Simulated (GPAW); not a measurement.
# Se K-edge XANES of MgSe (Fm-3m), part 3 of 3

How does the Se K edge of MgSe (Fm-3m) move when the bonds are compressed or stretched?

GPAW 26.7.0; X-ray absorption from dipole matrix elements to empty bands, plane-wave PAW revPBE.

So far. Step 4 (Spectrum with FCH, Se atom 1): The energy difference (zero at 12694 eV) isn't read as a photon energy: for so heavy an absorber the terms left out (the hole's spin, the functional's error) amount to tens of eV or more. Step 6 (Spectrum with FCH, Se atom 1): Against the first run the r.m.s. difference is 12 %. The highest intensity below 24 eV goes from 6.6 eV (1.79) to 7.4 eV (1.69).

The database entry behind the starting cell differs from later determinations by our own check (0.1 to 0.3 % short, probably kX units), so it need not match the best structure at ambient conditions.

## (8) Spectrum with FCH, Se atom 1

Shorter bonds are expected to push antibonding states and scattering resonances up, and longer ones down; the cell is scaled to test that.

Changed against the first core-hole run: volume scale from 1 to 1.06; the field's mesh follows (4×4×4 to 3×3×3).

File xas.py:

```python
import numpy as np
from ase import Atoms
from ase.parallel import parprint, paropen
from gpaw import GPAW, PW, FermiDirac, Mixer, MixerDif, setup_paths
from gpaw.test import gen
setup_paths.insert(0, '.')
gen('Se', name='fch1s', xcname='revPBE', corehole=(1, 0, 1), write_xml=True)
from gpaw.mpi import world
world.barrier()

atoms = Atoms('Se4Mg4',
    cell=[[0, -5.5579095, 0],
     [-5.5579095, 0, 0],
     [0, 0, -5.5579095]],
    scaled_positions=[[0.5, 0.5, 0.5],
     [0, 0.5, 0],
     [0.5, 0, 0],
     [0, 0, 0.5],
     [0, 0, 0],
     [0.5, 0, 0.5],
     [0, 0.5, 0.5],
     [0.5, 0.5, 0]],
    pbc=True)
atoms.calc = calc = GPAW(legacy_gpaw=True, mode=PW(430), xc='revPBE', setups={0: 'fch1s'},
    kpts={'size': (3, 3, 3), 'gamma': True}, occupations=FermiDirac(0.02),
    charge=0, mixer=Mixer(0.1, 5, 50), maxiter=150,
    convergence={'density': 0.0001}, txt='scf.txt')
energy = atoms.get_potential_energy() + calc.get_reference_energy()
ef = calc.get_fermi_level()
out = dict(energy=energy, fermi=ef, forces=atoms.get_forces().tolist())
parprint(f'all-electron energy {energy:.4f} eV, Fermi level {ef:.4f} eV')
ev = np.array([[calc.get_eigenvalues(k, s) for k in range(len(calc.get_ibz_k_points()))] for s in range(calc.get_number_of_spins())])
out['homo'], out['lumo'], out['counts'] = ev[ev < ef].max(), ev[ev > ef].min(), sorted(set((ev < ef).sum((0, 2)).tolist()))
out['filled'] = (ev[:, 0] < ef).sum(1).tolist()

from ase.units import Ha
from gpaw.xas import dipole_matrix_elements
nb = int(calc.get_number_of_electrons() / 2) + 105
top, nb = nb, nb + 8 + nb // 12
nscf = calc.fixed_density(kpts={'size': (4, 4, 4), 'gamma': True}, nbands=nb,
    convergence={'bands': top, 'eigenstates': 1e-5}, maxiter=60, txt='nscf.txt')
cell = atoms.cell.array
ops = [cell.T @ U.T @ np.linalg.inv(cell.T) for U in nscf.wfs.kd.symmetry.op_scc]
filled = [32]  # bands filled in the ground state, by spin
E = np.arange(-6, 34, 0.1)
fwhm = np.interp(E, [4, 25], [2.33, 3.5])
Y, X, zero, highest = 0, 0, 1e9, 1e9
for spin in range(nscf.get_number_of_spins()):
    wfs = nscf.wfs
    A = dipole_matrix_elements(wfs.setups[0])
    eps = np.zeros((wfs.kd.nibzkpts, nb))
    d = np.zeros((3, A.shape[1], wfs.kd.nibzkpts, nb), complex)
    for kpt in wfs.kpt_u:
        if kpt.s == spin and 0 in kpt.P_ani:
            eps[kpt.k] = kpt.eps_n * Ha
            d[:, :, kpt.k] = (kpt.weight * wfs.nspins / 2) ** 0.5 * np.inner(A, kpt.P_ani[0])
    world.sum(eps)
    world.sum(d)
    T = np.einsum('amkn,bmkn->abkn', d, d.conj()).real
    T = sum(np.einsum('ai,ijkn,bj->abkn', R, T, R) for R in ops) / len(ops)
    empty = np.ones_like(eps, bool) & (np.arange(nb) >= filled[spin])
    zero, highest = min(zero, eps[empty].min()), min(highest, eps[:, top - 1].min())
    lines = [(eps, T, empty)] if spin == 0 else lines + [(eps, T, empty)]
for eps, T, empty in lines:
    f = np.einsum('aakn->akn', T).reshape(3, -1)
    x = eps.ravel() - zero
    w = np.interp(x, E, fwhm) / 2.35482
    g = np.exp(-0.5 * ((E[:, None] - x) / w) ** 2) / (w * (2 * np.pi) ** 0.5)
    Y = Y + (f * empty.ravel()) @ g.T
    X = X + (f * ~empty.ravel()) @ g.T
out.update(E=E.round(2).tolist(), xas=Y.tolist(), xes=X.tolist(), zero=zero, valid=highest - zero, nk=len(eps), nb=nb)
for i in range(0, len(E), 10):
    parprint(f'{E[i]:7.2f}', *(f'{v:10.3e}' for v in Y[:, i]))
import json
with paropen('out.json', 'w') as f:
    json.dump(out, f)
```

Command:

```sh
OMP_NUM_THREADS=1 mpirun -n 2 gpaw python xas.py
```

Numbers of over 12 decimals in the logs are rounded to 6 here.

Log:

```text
Input parameters:
  convergence: {density: 0.0001}
  kpts: {gamma: True,
         size: (3, 3, 3)}
  maxiter: 150
  mixer: {backend: pulay,
          beta: 0.1,
          method: separate,
          nmaxold: 5,
          weight: 50}
  mode: {ecut: 430.0,
         name: pw}
  occupations: {fixmagmom: False,
                name: fermi-dirac,
                width: 0.02}
  setups: {0: fch1s}
  xc: revPBE

Initialize ...

[...]
*p    :     0.357711
*d    :     0.000000
--------------------------------

Diagonalizing with gridspacing h=0.050

state   all-electron     PAW
-------------------------------
4s:      -1.097571    -1.098211
4p:      -0.642289    -0.642865
*d:                   -0.134155
*f:                   -0.020051
-------------------------------
all-electron energy -273580.1813 eV, Fermi level 5.1374 eV
[...]
32.00  8.537e-08  8.537e-08  8.537e-08
  33.00  9.009e-08  9.009e-08  9.009e-08
[key lines of the parts left out:]
Converged after 14 iterations.
Dipole moment: (0.000000, 0.000000, 0.000000) |e|*Ang
Free energy:    -44.449526
Fermi level: 5.13744
```

Elapsed: 55 s, on 2 MPI ranks of Arm Neoverse V2, shared host; peak memory 0.3 GiB.

```
E (eV)  first run  this run
  -2.0       0.00      0.00
  -1.0       0.01      0.01
   0.0       0.08      0.08
   1.0       0.27      0.29
   2.0       0.59      0.61
   3.0       0.89      0.89
   4.0       1.15      1.20
   5.0       1.46      1.56
   6.0       1.73      1.84
   7.0       1.77      1.78
   8.0       1.49      1.41
   9.0       1.14      1.02
  10.0       0.89      0.79
  11.0       0.73      0.67
  12.0       0.65      0.65
  13.0       0.68      0.74
  14.0       0.86      0.97
  15.0       1.09      1.16
  16.0       1.16      1.15
  17.0       1.07      1.02
  18.0       0.96      0.90
  19.0       0.86      0.81
  20.0       0.76      0.74
  21.0       0.73      0.75
  22.0       0.74      0.76
  23.0       0.73      0.76
  24.0       0.72      0.77
  25.0       0.75      0.81
  26.0       0.80      0.84
  27.0       0.83      0.87
  28.0       0.86      0.91
  29.0       0.90      0.96
```

Against the first run the r.m.s. difference is 6 %. The highest intensity below 24 eV goes from 6.6 eV (1.79) to 6.4 eV (1.87).

The photon energy of the zero moves by -0.24 eV.

## (9) Supercell without a hole, the energy reference

The cell changes for the next run, so it gets a reference energy of its own.

The cell differs from the one that the last finished run ended in (a 5.558 → 5.610 Å, b 5.558 → 5.610 Å, c 5.558 → 5.610 Å).

File scf.py:

```python
import numpy as np
from ase import Atoms
from ase.parallel import parprint, paropen
from gpaw import GPAW, PW, FermiDirac, Mixer, MixerDif, setup_paths
from gpaw.test import gen
setup_paths.insert(0, '.')
gen('Se', name='nch1s', xcname='revPBE', corehole=(1, 0, 0), write_xml=True)
from gpaw.mpi import world
world.barrier()

atoms = Atoms('Se4Mg4',
    cell=[[0, -5.60985559, 0],
     [-5.60985559, 0, 0],
     [0, 0, -5.60985559]],
    scaled_positions=[[0.5, 0.5, 0.5],
     [0, 0.5, 0],
     [0.5, 0, 0],
     [0, 0, 0.5],
     [0, 0, 0],
     [0.5, 0, 0.5],
     [0, 0.5, 0.5],
     [0.5, 0.5, 0]],
    pbc=True)
atoms.calc = calc = GPAW(legacy_gpaw=True, mode=PW(430), xc='revPBE', setups={0: 'nch1s'},
    kpts={'size': (3, 3, 3), 'gamma': True}, occupations=FermiDirac(0.02),
    charge=0, mixer=Mixer(0.1, 5, 50), maxiter=150,
    convergence={'density': 0.0001}, txt='scf.txt')
energy = atoms.get_potential_energy() + calc.get_reference_energy()
ef = calc.get_fermi_level()
out = dict(energy=energy, fermi=ef, forces=atoms.get_forces().tolist())
parprint(f'all-electron energy {energy:.4f} eV, Fermi level {ef:.4f} eV')
ev = np.array([[calc.get_eigenvalues(k, s) for k in range(len(calc.get_ibz_k_points()))] for s in range(calc.get_number_of_spins())])
out['homo'], out['lumo'], out['counts'] = ev[ev < ef].max(), ev[ev > ef].min(), sorted(set((ev < ef).sum((0, 2)).tolist()))
out['filled'] = (ev[:, 0] < ef).sum(1).tolist()
import json
with paropen('out.json', 'w') as f:
    json.dump(out, f)
```

Command:

```sh
OMP_NUM_THREADS=1 mpirun -n 2 gpaw python scf.py
```

Log:

```text
Input parameters:
  convergence: {density: 0.0001}
  kpts: {gamma: True,
         size: (3, 3, 3)}
  maxiter: 150
  mixer: {backend: pulay,
          beta: 0.1,
          method: separate,
          nmaxold: 5,
          weight: 50}
  mode: {ecut: 430.0,
         name: pw}
  occupations: {fixmagmom: False,
                name: fermi-dirac,
                width: 0.02}
  setups: {0: nch1s}
  xc: revPBE

Initialize ...

[...]
4s(2) :    -0.632740     1.089437
*s    :     0.367260
4p(4) :    -0.237876     1.026974
*p    :     0.762124
*d    :     0.000000
--------------------------------

Diagonalizing with gridspacing h=0.050

state   all-electron     PAW
-------------------------------
4s:      -0.632740    -0.633239
4p:      -0.237876    -0.238247
*d:                    0.036915
*f:                    0.071179
-------------------------------
all-electron energy -286268.1280 eV, Fermi level 4.7895 eV
[key lines of the parts left out:]
Converged after 14 iterations.
Dipole moment: (0.000000, 0.000000, 0.000000) |e|*Ang
Free energy:    -28.265950
Fermi level: 4.78949
```

Wall time 9.3 s (2 MPI ranks); peak memory 0.21 GiB; 19 s of CPU time.

Reference energy: -286268.128 eV with the cores included.

## (10) Spectrum with FCH, Se atom 1

Shorter bonds are expected to push antibonding states and scattering resonances up, and longer ones down; the cell is scaled to test that.

Changed against the first core-hole run: volume scale from 1 to 1.09; the field's mesh follows (4×4×4 to 3×3×3).

xas.py, as its differences from that of step 8:

```diff
@@ -11,5 +11,5 @@
 atoms = Atoms('Se4Mg4',
-    cell=[[0, -5.5579095, 0],
-     [-5.5579095, 0, 0],
-     [0, 0, -5.5579095]],
+    cell=[[0, -5.60985559, 0],
+     [-5.60985559, 0, 0],
+     [0, 0, -5.60985559]],
     scaled_positions=[[0.5, 0.5, 0.5],
@@ -37,3 +37,3 @@
 from gpaw.xas import dipole_matrix_elements
-nb = int(calc.get_number_of_electrons() / 2) + 105
+nb = int(calc.get_number_of_electrons() / 2) + 108
 top, nb = nb, nb + 8 + nb // 12
```

Command:

```sh
OMP_NUM_THREADS=1 mpirun -n 2 gpaw python xas.py
```

Log:

```text
Input parameters:
  convergence: {density: 0.0001}
  kpts: {gamma: True,
         size: (3, 3, 3)}
  maxiter: 150
  mixer: {backend: pulay,
          beta: 0.1,
          method: separate,
          nmaxold: 5,
          weight: 50}
  mode: {ecut: 430.0,
         name: pw}
  occupations: {fixmagmom: False,
                name: fermi-dirac,
                width: 0.02}
  setups: {0: fch1s}
  xc: revPBE

Initialize ...

[...]
*p    :     0.357711
*d    :     0.000000
--------------------------------

Diagonalizing with gridspacing h=0.050

state   all-electron     PAW
-------------------------------
4s:      -1.097571    -1.098211
4p:      -0.642289    -0.642865
*d:                   -0.134155
*f:                   -0.020051
-------------------------------
all-electron energy -273579.9218 eV, Fermi level 4.8278 eV
[...]
32.00  8.873e-08  8.873e-08  8.873e-08
  33.00  8.937e-08  8.937e-08  8.937e-08
[key lines of the parts left out:]
Converged after 14 iterations.
Dipole moment: (0.000000, 0.000000, 0.000000) |e|*Ang
Free energy:    -44.190029
Fermi level: 4.82783
```

Wall time 57 s (2 MPI ranks); peak memory 0.31 GiB.

```
E (eV)  first run  this run
  -2.0       0.00      0.00
  -1.0       0.01      0.01
   0.0       0.08      0.09
   1.0       0.27      0.30
   2.0       0.59      0.61
   3.0       0.89      0.89
   4.0       1.15      1.22
   5.0       1.46      1.60
   6.0       1.73      1.89
   7.0       1.77      1.78
   8.0       1.49      1.36
   9.0       1.14      0.97
  10.0       0.89      0.74
  11.0       0.73      0.65
  12.0       0.65      0.65
  13.0       0.68      0.78
  14.0       0.86      1.02
  15.0       1.09      1.19
  16.0       1.16      1.14
  17.0       1.07      0.99
  18.0       0.96      0.88
  19.0       0.86      0.79
  20.0       0.76      0.75
  21.0       0.73      0.77
  22.0       0.74      0.77
  23.0       0.73      0.78
  24.0       0.72      0.80
  25.0       0.75      0.84
  26.0       0.80      0.86
  27.0       0.83      0.89
  28.0       0.86      0.94
  29.0       0.90      0.98
```

The scaled spectrum changes by 9 % r.m.s. The highest intensity below 24 eV goes from 6.6 eV (1.79) to 6.2 eV (1.91).

The photon energy of the zero moves by -0.37 eV.

## (11) The volumes side by side

```csv
volume,nearest distance (Å),shift of the zero (eV),maximum 1 (eV above own zero),maximum 2 (eV above own zero)
0.91,2.641,+0.26,7.4,16.8
1,2.725,+0.00,6.6,15.8
1.06,2.779,-0.24,6.4,15.4
1.09,2.805,-0.37,6.2,15.2
```

The curves, each shifted by its zero's change so that they share one photon-energy axis, counted from the zero at V × 1:

| E (eV) | V × 0.91 | V × 1 | V × 1.06 | V × 1.09 |
| --- | --- | --- | --- | --- |
| -2.0 | 0.00 | 0.00 | 0.00 | 0.00 |
| -1.0 | 0.00 | 0.01 | 0.02 | 0.03 |
| 0.0 | 0.03 | 0.08 | 0.12 | 0.15 |
| 1.0 | 0.16 | 0.27 | 0.37 | 0.41 |
| 2.0 | 0.45 | 0.59 | 0.68 | 0.72 |
| 3.0 | 0.79 | 0.89 | 0.96 | 1.00 |
| 4.0 | 0.99 | 1.15 | 1.28 | 1.36 |
| 5.0 | 1.21 | 1.46 | 1.65 | 1.74 |
| 6.0 | 1.47 | 1.73 | 1.87 | 1.90 |
| 7.0 | 1.64 | 1.77 | 1.71 | 1.64 |
| 8.0 | 1.66 | 1.49 | 1.30 | 1.20 |
| 9.0 | 1.42 | 1.14 | 0.95 | 0.87 |
| 10.0 | 1.17 | 0.89 | 0.75 | 0.70 |
| 11.0 | 0.98 | 0.73 | 0.65 | 0.64 |
| 12.0 | 0.79 | 0.65 | 0.66 | 0.68 |
| 13.0 | 0.67 | 0.68 | 0.79 | 0.86 |
| 14.0 | 0.68 | 0.86 | 1.03 | 1.10 |
| 15.0 | 0.83 | 1.09 | 1.18 | 1.19 |
| 16.0 | 1.05 | 1.16 | 1.12 | 1.08 |
| 17.0 | 1.14 | 1.07 | 0.98 | 0.95 |
| 18.0 | 1.08 | 0.96 | 0.88 | 0.85 |
| 19.0 | 0.99 | 0.86 | 0.79 | 0.77 |
| 20.0 | 0.90 | 0.76 | 0.74 | 0.75 |
| 21.0 | 0.78 | 0.73 | 0.75 | 0.77 |
| 22.0 | 0.72 | 0.74 | 0.76 | 0.77 |
| 23.0 | 0.72 | 0.73 | 0.76 | 0.78 |
| 24.0 | 0.71 | 0.72 | 0.78 | 0.82 |
| 25.0 | 0.69 | 0.75 | 0.82 | 0.85 |
| 26.0 | 0.68 | 0.80 | 0.85 | 0.87 |
| 27.0 | 0.72 | 0.83 | 0.88 | 0.91 |
| 28.0 | 0.78 | 0.86 | 0.92 | 0.96 |
| 29.0 | 0.82 | 0.90 | 0.96 | 0.98 |

## (12) Results

```
absorber and edge             : Se K, atom 1 of the ground-state input (counted from 1)
surroundings                  : 6 Mg at 2.73 Å (octahedral, site symmetry m-3m)
highest intensity below 24 eV : 6.6 eV above the zero, height 1.79
```

What this shows: From V × 0.91 to V × 1.09 the nearest distance grows by 0.164 Å and the zero moves by -0.63 eV. Above their own zero, the maxima move from 7.4 to 6.2 eV and from 16.8 to 15.2 eV. The one highest in energy moves most, in the direction that the rule ΔE·R² ≈ constant for scattering resonances gives. The Se K edge of atom 1, with 6 Mg at 2.73 Å (octahedral, site symmetry m-3m), has its highest intensity of the first 24 eV at 6.6 eV above the zero, 1.8 times the mean level of the first 20 eV (Gaussian full width 2.33 eV up to 4 eV, rising linearly to 3.5 eV at 25 eV). The script folds with a Gaussian, whereas the core hole's own line is a Lorentzian, so the onset is too steep and the first peak too high. The holes are only 5.5 Å apart, so the shape is probably not converged with cell size; no larger cell was run here. The structure is a published determination, not relaxed.

[Banner, clock and machine lines of the logs are left out without a mark of their own.]

[Logs are printed without paths, hosts, clocks, repeated set-up lines and the standing remarks that a program may print on its own settings, such as how far it seeks lower states.]

[Hosts, paths, dates, database ids (printed as entryN), source tags and the programs' standing remarks are cut or masked in the printed files.]

[Lists of maxima count a maximum above −3 eV only where it reaches 4 % of the highest in the window and stands out from its surroundings by 2 % of it (1.5 % where it reaches 55 %); shoulders and weaker maxima are passed over, and of the rest the first, up to two pre-edge ones and the few strongest are named.]
